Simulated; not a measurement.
# Charge state +3 of Ta_i (4-fold void) in LiTaO3 (R3c)

Wanted: the geometry of Ta_i (4-fold void) at charge +3 in LiTaO3 (R3c), and the states that it brings. We take a cell of 80 host atoms with 1 Ta put in.

Main program and level: unnamed code; plane-wave PAW DFT, PBEsol; relaxation and single points of a defect supercell at fixed charge in a uniform background.

**1. The starting structure**

The cell holds 81 atoms: 16 Li, 17 Ta and 48 O. Its edges and angles: a = 10.934 Å, b = 10.934 Å, c = 10.934 Å, α = 56.1°, β = 56.1°, γ = 56.1°. It derives from LiTaO3 (space group R3c). Nearest the centre at fractional (0.372, 0.286, 0.319): Ta81 at 0.00 Å, Li2 at 1.86 Å, O10 at 1.87 Å, O5 at 1.87 Å, O48 at 1.89 Å, Ta4 at 2.14 Å, O9 at 2.39 Å, O27 at 2.45 Å. The cell carries charge +3.

The host's dielectric constants go in as inputs: (5.06, 5.06, 5.17) for the electrons alone, (42.66, 42.66, 37.55) with the ions, from a response run on this crystal (DFPT, PBEsol) at that run's own cell.

The cell's shortest repeat is 10.3 Å.

**2. Geometry, PBEsol**

Each atom starts 0.05 Å or so off its site in a random direction. Forces are taken at one point at (¼, ¼, ¼). The cell holds 3 electrons fewer than the neutral one, with a uniform background that keeps it neutral on the whole.

qp3.relax/input.yaml

```yaml
crystal:
  lattice:
    - [5.13920616, 2.96712202, 9.18299694]
    - [-5.13920616, 2.96712202, 9.18299694]
    - [0.0, -5.93424415, 9.18299691]
  atoms:
    - { symbol: Li, position: [0.14120164, 0.14120164, 0.14120164] }
    - { symbol: Li, position: [0.39120164, 0.39120164, 0.39120164] }
    - { symbol: Ta, position: [0.49959563, 0.49959563, 0.49959563] }
    - { symbol: Ta, position: [0.24959563, 0.24959563, 0.24959563] }
    - { symbol: O, position: [0.43227095, 0.30853345, 0.11249782] }
    - { symbol: O, position: [0.18227095, 0.36249782, 0.05853345] }
    - { symbol: O, position: [0.36249782, 0.05853345, 0.18227095] }
    - { symbol: O, position: [0.05853345, 0.18227095, 0.36249782] }
    - { symbol: O, position: [0.11249782, 0.43227095, 0.30853345] }
    - { symbol: O, position: [0.30853345, 0.11249782, 0.43227095] }
    - { symbol: Li, position: [0.14120164, 0.14120164, 0.64120164] }
    - { symbol: Li, position: [0.39120164, 0.39120164, 0.89120164] }
    - { symbol: Ta, position: [0.49959563, 0.49959563, 0.99959563] }
    - { symbol: Ta, position: [0.24959563, 0.24959563, 0.74959563] }
    - { symbol: O, position: [0.43227095, 0.30853345, 0.61249782] }
    - { symbol: O, position: [0.18227095, 0.36249782, 0.55853345] }
    - { symbol: O, position: [0.36249782, 0.05853345, 0.68227095] }
    - { symbol: O, position: [0.05853345, 0.18227095, 0.86249782] }
    - { symbol: O, position: [0.11249782, 0.43227095, 0.80853345] }
    - { symbol: O, position: [0.30853345, 0.11249782, 0.93227095] }
    - { symbol: Li, position: [0.14120164, 0.64120164, 0.14120164] }
    - { symbol: Li, position: [0.39120164, 0.89120164, 0.39120164] }
    - { symbol: Ta, position: [0.49959563, 0.99959563, 0.49959563] }
    - { symbol: Ta, position: [0.24959563, 0.74959563, 0.24959563] }
    - { symbol: O, position: [0.43227095, 0.80853345, 0.11249782] }
    - { symbol: O, position: [0.18227095, 0.86249782, 0.05853345] }
    - { symbol: O, position: [0.36249782, 0.55853345, 0.18227095] }
    - { symbol: O, position: [0.05853345, 0.68227095, 0.36249782] }
    - { symbol: O, position: [0.11249782, 0.93227095, 0.30853345] }
    - { symbol: O, position: [0.30853345, 0.61249782, 0.43227095] }
    - { symbol: Li, position: [0.14120164, 0.64120164, 0.64120164] }
    - { symbol: Li, position: [0.39120164, 0.89120164, 0.89120164] }
    - { symbol: Ta, position: [0.49959563, 0.99959563, 0.99959563] }
    - { symbol: Ta, position: [0.24959563, 0.74959563, 0.74959563] }
    - { symbol: O, position: [0.43227095, 0.80853345, 0.61249782] }
    - { symbol: O, position: [0.18227095, 0.86249782, 0.55853345] }
    - { symbol: O, position: [0.36249782, 0.55853345, 0.68227095] }
    - { symbol: O, position: [0.05853345, 0.68227095, 0.86249782] }
    - { symbol: O, position: [0.11249782, 0.93227095, 0.80853345] }
    - { symbol: O, position: [0.30853345, 0.61249782, 0.93227095] }
    - { symbol: Li, position: [0.64120164, 0.14120164, 0.14120164] }
    - { symbol: Li, position: [0.89120164, 0.39120164, 0.39120164] }
    - { symbol: Ta, position: [0.99959563, 0.49959563, 0.49959563] }
    - { symbol: Ta, position: [0.74959563, 0.24959563, 0.24959563] }
    - { symbol: O, position: [0.93227095, 0.30853345, 0.11249782] }
    - { symbol: O, position: [0.68227095, 0.36249782, 0.05853345] }
    - { symbol: O, position: [0.86249782, 0.05853345, 0.18227095] }
    - { symbol: O, position: [0.55853345, 0.18227095, 0.36249782] }
    - { symbol: O, position: [0.61249782, 0.43227095, 0.30853345] }
    - { symbol: O, position: [0.80853345, 0.11249782, 0.43227095] }
    - { symbol: Li, position: [0.64120164, 0.14120164, 0.64120164] }
    - { symbol: Li, position: [0.89120164, 0.39120164, 0.89120164] }
    - { symbol: Ta, position: [0.99959563, 0.49959563, 0.99959563] }
    - { symbol: Ta, position: [0.74959563, 0.24959563, 0.74959563] }
    - { symbol: O, position: [0.93227095, 0.30853345, 0.61249782] }
    - { symbol: O, position: [0.68227095, 0.36249782, 0.55853345] }
    - { symbol: O, position: [0.86249782, 0.05853345, 0.68227095] }
    - { symbol: O, position: [0.55853345, 0.18227095, 0.86249782] }
    - { symbol: O, position: [0.61249782, 0.43227095, 0.80853345] }
    - { symbol: O, position: [0.80853345, 0.11249782, 0.93227095] }
    - { symbol: Li, position: [0.64120164, 0.64120164, 0.14120164] }
    - { symbol: Li, position: [0.89120164, 0.89120164, 0.39120164] }
    - { symbol: Ta, position: [0.99959563, 0.99959563, 0.49959563] }
    - { symbol: Ta, position: [0.74959563, 0.74959563, 0.24959563] }
    - { symbol: O, position: [0.93227095, 0.80853345, 0.11249782] }
    - { symbol: O, position: [0.68227095, 0.86249782, 0.05853345] }
    - { symbol: O, position: [0.86249782, 0.55853345, 0.18227095] }
    - { symbol: O, position: [0.55853345, 0.68227095, 0.36249782] }
    - { symbol: O, position: [0.61249782, 0.93227095, 0.30853345] }
    - { symbol: O, position: [0.80853345, 0.61249782, 0.43227095] }
    - { symbol: Li, position: [0.64120164, 0.64120164, 0.64120164] }
    - { symbol: Li, position: [0.89120164, 0.89120164, 0.89120164] }
    - { symbol: Ta, position: [0.99959563, 0.99959563, 0.99959563] }
    - { symbol: Ta, position: [0.74959563, 0.74959563, 0.74959563] }
    - { symbol: O, position: [0.93227095, 0.80853345, 0.61249782] }
    - { symbol: O, position: [0.68227095, 0.86249782, 0.55853345] }
    - { symbol: O, position: [0.86249782, 0.55853345, 0.68227095] }
    - { symbol: O, position: [0.55853345, 0.68227095, 0.86249782] }
    - { symbol: O, position: [0.61249782, 0.93227095, 0.80853345] }
    - { symbol: O, position: [0.80853345, 0.61249782, 0.93227095] }
    - { symbol: Ta, position: [0.37181, 0.285581, 0.319469] }
  host:
    repeats: [2, 2, 2]
    atoms:
      - { symbol: Li, position: [0.28240328, 0.28240328, 0.28240328] }
      - { symbol: Li, position: [0.78240328, 0.78240328, 0.78240328] }
      # ... 8 more atoms of the perfect host
total_charge: 3
basis:
  ecutwfc: 420
  xc_grid: 2
hamiltonian:
  xc: pbesol
kpoints:
  mp_grid: { grid: [1, 1, 1], shift: [0.25, 0.25, 0.25] }
scf:
  occupations: { method: fixed }
  max_iter: 100
output:
  forces: true
  charged_corrections:
    epsilon: [5.06, 5.06, 5.17]
    static_epsilon: [42.66, 42.66, 37.55]
    defect_position: [0.37181, 0.285581, 0.319469]
relax:
  f_tol: 0.02
  max_steps: 80
  random_displacement: { amplitude: 0.05, seed: 8709 }
checkpoint:
  write: "../qp3.relax.run"
  compress: false
  write_wavefunctions: true
  write_every: 100000
```

Command:

```
$ dft run input.yaml --threads 4 --pin off --max-ram 14131MiB --backend cpu --events-out ev --progress --plain --runs-dir out
```

Numbers of over 12 decimals in the logs are rounded to 6 here.

What it wrote:

```text
[... repeated set-up lines and file paths are left out, and long positions are rounded to six places ...]
Engine: dft, aarch64-unknown-linux-gnu
Pseudopotentials: kind: paw
Pseudopotential: Li, paw, valence charge 3, recommended cutoff 420 eV (normal), Li.paw
Pseudopotential: Ta, paw, valence charge 13, recommended cutoff 420 eV (normal), Ta.paw
Pseudopotential: O, paw, valence charge 6, recommended cutoff 420 eV (normal), O.paw
Functional definition: PBEsol
  exchange = pbesol_x
  correlation = pbesol_c
Crystal: 81 atoms, lattice volume = 840.170 Å³
Basis set: ecut = 420 eV, 16399 PW (Γ), exchange–correlation on 150×150×150 points (8 copies of the dense FFT grid, shifted against one another)
Bands: 358, of which v1, the nominal top of the filled ones, is band 277 counted from 1 (276 counted from 0)
Symmetry: 1 space group operations
k-points: 1
Non-local potential: Li, projectors of the file, l = 0: 3, l = 1: 2, l = 2: 1
Non-local potential: Ta, projectors of the file, l = 0: 3, l = 1: 2, l = 2: 2, l = 3: 1
Non-local potential: O, projectors of the file, l = 0: 2, l = 1: 2, l = 2: 1
PAW form: soft (Blöchl's): semilocal exchange-correlation on the pseudo side does not see the compensation charge
PAW frozen core: Ta, regenerated for the run's functional, and the local potential with it (the file was generated under x = pbe(κ = 0.804, μ = 0.219515), c = pbe(β = 0.066725))
PAW frozen core: O, regenerated for the run's functional, and the local potential with it (the file was generated under x = pbe(κ = 0.804, μ = 0.219515), c = pbe(β = 0.066725))
PAW one-centre angular grid: Li, 110 points (default); XC on 64 Gauss nodes
PAW one-centre angular grid: Ta, 590 points (default); XC on 64 Gauss nodes
PAW one-centre angular grid: O, 110 points (default); XC on 64 Gauss nodes
Initial density: superposition of atomic densities (neutral atoms scaled as one to the charged cell's electrons: chi_scale 0, normalization atom), corrected by the library's trained network
Initial wavefunctions: pseudopotential atomic-orbital guess
Functional: x = pbesol(κ = 0.804, μ = 0.123457), c = pbesol(β = 0.046)
SCF iter   1: F=—  HF=-196995.733175 eV  |F-HF|=—  |Δ(HF+E_count)|=         —  Δρ=1.40e-2  dr2=2.33e0  ethr=1.77e-3  ⟨swp⟩=5.0  Hψ=1127  notcnv=0  defer=79
preconditioner: auto → Resta (q_TF=auto, 2.545 Å⁻¹)  ε∞=5.2  [insulator: Δε(μ)=1.174 eV  Ē_g=12.279 eV  n_scr=234 (ndim 8)  ℏωp=25.2 eV  f_vac=0.018  ε∞_Penn≈5.2]
SCF iter   2: F=—  HF=-196995.199618 eV  |F-HF|=—  |Δ(HF+E_count)|=   5.34e-1  Δρ=6.22e-3  dr2=3.45e-1  ethr=4.21e-4  ⟨swp⟩=3.0  Hψ=519  notcnv=0  defer=79
SCF iter   3: F=—  HF=-196995.126919 eV  |F-HF|=—  |Δ(HF+E_count)|=   7.27e-2  Δρ=3.04e-3  dr2=7.42e-2  ethr=6.23e-5  ⟨swp⟩=3.0  Hψ=434  notcnv=0  defer=79
SCF iter   4: F=—  HF=-196995.109273 eV  |F-HF|=—  |Δ(HF+E_count)|=   1.76e-2  Δρ=9.37e-4  dr2=7.58e-3  ethr=1.34e-5  ⟨swp⟩=3.0  Hψ=651  notcnv=0  defer=79
SCF iter   5: F=—  HF=-196995.108200 eV  |F-HF|=—  |Δ(HF+E_count)|=   1.07e-3  Δρ=4.30e-4  dr2=1.71e-3  ethr=1.37e-6  ⟨swp⟩=2.0  Hψ=564  notcnv=0  defer=79
SCF iter   6: F=—  HF=-196995.107995 eV  |F-HF|=—  |Δ(HF+E_count)|=   2.05e-4  Δρ=1.87e-4  dr2=2.90e-4  ethr=3.09e-7  ⟨swp⟩=2.0  Hψ=478  notcnv=0  defer=79
SCF iter   7: F=—  HF=-196995.107992 eV  |F-HF|=—  |Δ(HF+E_count)|=   3.06e-6  Δρ=5.30e-5  dr2=2.74e-5  ethr=5.23e-8  ⟨swp⟩=2.0  Hψ=470  notcnv=0  defer=79
SCF iter   8: F=-196995.107995 eV  HF=-196995.108001 eV  |F-HF|=6.08e-6  |Δ(HF+E_count)|=   8.46e-6  Δρ=3.43e-5  dr2=9.81e-6  ethr=1.81e-9  ⟨swp⟩=4.0  Hψ=1061  notcnv=0
SCF 1 converged in 8 iterations: F = -196995.107995 eV  dr2 = 9.81e-6
  greatest PAW one-centre occupation: 1.000 electrons in one spin orbital (limit 2), on the Li atom at site 1 (counted from 0), in its partial waves of l = 0
relax step   1: F+E_penalty+E_count = -196995.10799462 eV  Δ(F+E_penalty+E_count) = +0.000e0 eV  max|allowed force component| = 2.436e1 eV/Å  Δτ_max = 0.0000 Å  (8 SCF iters, dr2 threshold 1.00e-5 eV, accepted)
[... the SCF cycles and remarks between the steps are left out from here to the last step ...]
relax step   2: F+E_penalty+E_count = -197002.73134897 eV  Δ(F+E_penalty+E_count) = -7.623e0 eV  max|allowed force component| = 7.791e0 eV/Å  Δτ_max = 0.1949 Å  (7 SCF iters, dr2 threshold 1.00e-4 eV, accepted)
relax step   3: F+E_penalty+E_count = -197006.82540514 eV  Δ(F+E_penalty+E_count) = -4.094e0 eV  max|allowed force component| = 4.647e0 eV/Å  Δτ_max = 0.1949 Å  (6 SCF iters, dr2 threshold 1.00e-4 eV, accepted)
relax step   4: F+E_penalty+E_count = -197008.24164963 eV  Δ(F+E_penalty+E_count) = -1.416e0 eV  max|allowed force component| = 1.437e0 eV/Å  Δτ_max = 0.1949 Å  (6 SCF iters, dr2 threshold 1.00e-4 eV, accepted)
relax step   5: F+E_penalty+E_count = -197008.57919342 eV  Δ(F+E_penalty+E_count) = -3.375e-1 eV  max|allowed force component| = 2.897e-1 eV/Å  Δτ_max = 0.1222 Å  (6 SCF iters, dr2 threshold 1.00e-4 eV, accepted)
relax step   6: F+E_penalty+E_count = -197008.60033993 eV  Δ(F+E_penalty+E_count) = -2.115e-2 eV  max|allowed force component| = 3.264e-1 eV/Å  Δτ_max = 0.2000 Å  (8 SCF iters, dr2 threshold 5.24e-6 eV, accepted)
relax step   7: F+E_penalty+E_count = -197008.65735672 eV  Δ(F+E_penalty+E_count) = -5.702e-2 eV  max|allowed force component| = 2.161e-1 eV/Å  Δτ_max = 0.1360 Å  (7 SCF iters, dr2 threshold 6.66e-6 eV, accepted)
relax step   8: F+E_penalty+E_count = -197008.66053354 eV  Δ(F+E_penalty+E_count) = -3.177e-3 eV  max|allowed force component| = 7.634e-2 eV/Å  Δτ_max = 0.0218 Å  (5 SCF iters, dr2 threshold 2.05e-5 eV, accepted)
relax step   9: F+E_penalty+E_count = -197008.66129433 eV  Δ(F+E_penalty+E_count) = -7.608e-4 eV  max|allowed force component| = 1.097e-2 eV/Å  Δτ_max = 0.0104 Å  (6 SCF iters, dr2 threshold 7.27e-7 eV, accepted)
iter 1 solved again at ethr=2.55e-11 eV; its pass at ethr=3.10e-3 eV (dr2=1.41e-7 eV) is discarded
SCF iter   1: F=—  HF=-197008.661303 eV  |F-HF|=—  |Δ(HF+E_count)|=         —  Δρ=4.31e-6  dr2=1.42e-7  ethr=2.55e-11  ⟨swp⟩=1.0  Hψ=820  notcnv=0  defer=73
SCF iter   2: F=-197008.661294 eV  HF=-197008.661294 eV  |F-HF|=3.30e-8  |Δ(HF+E_count)|=   9.01e-6  Δρ=2.38e-6  dr2=5.43e-8  ethr=1.81e-11  ⟨swp⟩=2.0  Hψ=1052  notcnv=0
SCF 10 converged in 2 iterations: F = -197008.661294 eV  dr2 = 5.43e-8
relax step  10: F+E_penalty+E_count = -197008.66129436 eV  Δ(F+E_penalty+E_count) = -3.283e-8 eV  max|allowed force component| = 1.097e-2 eV/Å  Δτ_max = 0.0000 Å  (2 SCF iters, accepted)
NSCF: frozen V_eff on 1 k-points
the band table was solved once a step of the walk had ended and its energy, with any forces and stress, was formed, with the checks that follow a solve (1534 applications of the Hamiltonian). They found nothing against the state; [...]
SCF converged after 2 iterations
Free energy (F): -197008.661294 eV
Harris-Foulkes:  -197008.661294 eV  (|F-HF|=3.30e-8)
Internal energy: -197008.661294 eV  (E = F + TS)
E sigma→0 (E₀):  -197008.661294 eV
Fermi energy:    10.847431 eV
--- Per-component energies (eV) ---
  E_band       = -4721.880694
  E_kinetic    = 14910.483670
  E_local      = -32276.744509  (includes V_loc(G=0)·N_el)
  E_nonlocal   = 2075.403365
  E_hartree    = 11285.449027
  E_xc         = -7327.596597
  E_vxc        = -8135.806622  (∫ρ·V_xc dr)
  E_paw        = -148266.026605  (= ΣΔE_a)
  E_vpaw       = -3866.237764  (= ΣTr[D̂ρ^β])
  E_aug_tail   = 0.120906  (compensation charges beyond the density's cutoff)
  E_ewald      = -37415.076361
  E_core_change = 5.325810  (= ΣΔE_core)
  E_smearing   = -0.000000  (= −TS)
  E_closure    = 0.000000  (closes the sum)
  E_deformation_potential = 56.248716  (in the stress; not in F)
  Σ components = -197008.661294   (vs F -197008.661294, Δ=0.00e0)
--- Forces (eV/Å), atoms counted from 1 ---
  atom   1  Li     0.00004809    -0.00080146     0.00160925
  atom   2  Li    -0.00121886     0.00170124    -0.00697801
  [... 1 atom left out ...]
  atom   4  Ta    -0.00327601    -0.00593116    -0.00870016
  atom   5  O     -0.00063866     0.00884285    -0.00119190
  [... 3 atoms left out ...]
  atom   9  O     -0.00271999    -0.00438900     0.00151748
  atom  10  O      0.00520911    -0.00303406     0.00221035
  [... 5 atoms left out ...]
  atom  16  O      0.00277444     0.00211046    -0.00017520
  [... 10 atoms left out ...]
  atom  27  O      0.00108050    -0.00108321     0.00182711
  [... 13 atoms left out ...]
  atom  41  Li    -0.00090145    -0.00071947     0.00012171
  [... 6 atoms left out ...]
  atom  48  O     -0.00058216    -0.00027071    -0.00175091
  [... 32 atoms left out ...]
  atom  81  Ta    -0.00298252    -0.00106319    -0.00214295
  max |Σ_I F_I| component: 1.32e-4 eV/Å
--- Charged-cell corrections in eV (Makov–Payne, q = +3.000 e, ε = [42.660, 42.660, 37.550]) ---
  F (periodic)     = -197008.661294  (uncorrected; the corrections below are reported, never added to it)
  E_corr1          = +0.483239  (monopole, q²α_M/2ε̄L, of the cell on which ε is isotropic)
  F Makov-Payne    = -197008.178055  (F + E_corr1; no measured alignment; for a localised charge, not one spread in a band: unchecked)
  no potential alignment in this run, which stands beside a crystal: run the host's input off dft write-host-input, and read the two finished runs by dft place-levels (neither reads a slab, a wire or a sheet, whose cell leaves a vacuum)
--- Band table (eV) ---
  k-point 0: bands = ["-58.7103", "-58.7098", "-58.7088", "-58.6942", [... 350 left out ...] "18.1706", "18.2951", "18.3035", "18.4387"]
--- Relaxed structure (10 steps of the walk, 10 accepted, 0 SCFs on fresh bases) ---
  F+E_penalty+E_count = -197008.66129436 eV   max|allowed force component| = 1.097e-2 eV/Å
  atoms:
    - { symbol: Li, position: [0.129974, 0.129391, 0.129043] }
    - { symbol: Li, position: [0.414679, 0.413856, 0.413772] }
    [... 1 atom left out ...]
    - { symbol: Ta, position: [0.235819, 0.235344, 0.235001] }
    - { symbol: O, position: [0.434103, 0.307396, 0.112671] }
    [... 3 atoms left out ...]
    - { symbol: O, position: [0.113466, 0.433592, 0.307066] }
    - { symbol: O, position: [0.307978, 0.112951, 0.433186] }
    [... 5 atoms left out ...]
    - { symbol: O, position: [0.197329, 0.364205, 0.537353] }
    [... 10 atoms left out ...]
    - { symbol: O, position: [0.364730, 0.537656, 0.196456] }
    [... 13 atoms left out ...]
    - { symbol: Li, position: [0.651781, 0.135135, 0.134865] }
    [... 6 atoms left out ...]
    - { symbol: O, position: [0.538162, 0.196886, 0.363915] }
    [... 32 atoms left out ...]
    - { symbol: Ta, position: [0.327377, 0.326865, 0.326524] }
```

Run time: 2 min. Hardware: 4 threads of Arm Neoverse V2, shared host; peak memory 2 GiB.

Relaxation path:

```csv
step,energy less that of the first step (eV),largest force component (eV/Å)
1,0.0000,24.3603
2,-7.6234,7.7907
3,-11.7174,4.6468
4,-13.1337,1.4368
5,-13.4712,0.2897
6,-13.4923,0.3264
7,-13.5494,0.2161
8,-13.5525,0.0763
9,-13.5533,0.0110
10,-13.5533,0.0110
```

The atoms that moved most (Å, from the sites as typed, ahead of the random displacement, the mean shift of all atoms taken out):

```csv
atom,dx,dy,dz,length
Li2,0.007,0.000,0.629,0.629
Ta81,-0.438,-0.054,0.034,0.442
Ta4,0.005,0.001,-0.394,0.394
Li1,0.006,0.001,-0.326,0.326
O27,0.121,-0.142,-0.043,0.192
O16,0.071,0.173,-0.043,0.192
O48,-0.177,-0.028,-0.042,0.184
Ta3,0.005,0.001,0.150,0.150
```

The largest force component ends at 0.0110 eV/Å, within the tolerance of 0.02 eV/Å. The energy fell by 13.55 eV, counted from the randomly displaced start.

Neighbours of Ta81 at the end:

```csv
atom,distance (Å)
O5,2.027
O10,2.027
O9,2.027
O27,2.060
O48,2.060
O16,2.061
Li2,2.402
Ta4,2.522
```

(Continued in part 2 of 2.)

[Logs are printed without paths, hosts, clocks, repeated set-up lines and the standing remarks that a program may print on its own settings, such as how far it seeks lower states.]

[Hosts, paths, dates, database ids (printed as entryN), source tags and the programs' standing remarks are cut or masked in the printed files.]

[A defect's name tells the site on which it was built; relaxed atoms can leave that site.]

[For some hosts the program warned that the k-mesh of the response run may be too coarse for force constants and the static dielectric constant; such warnings are not shown here.]
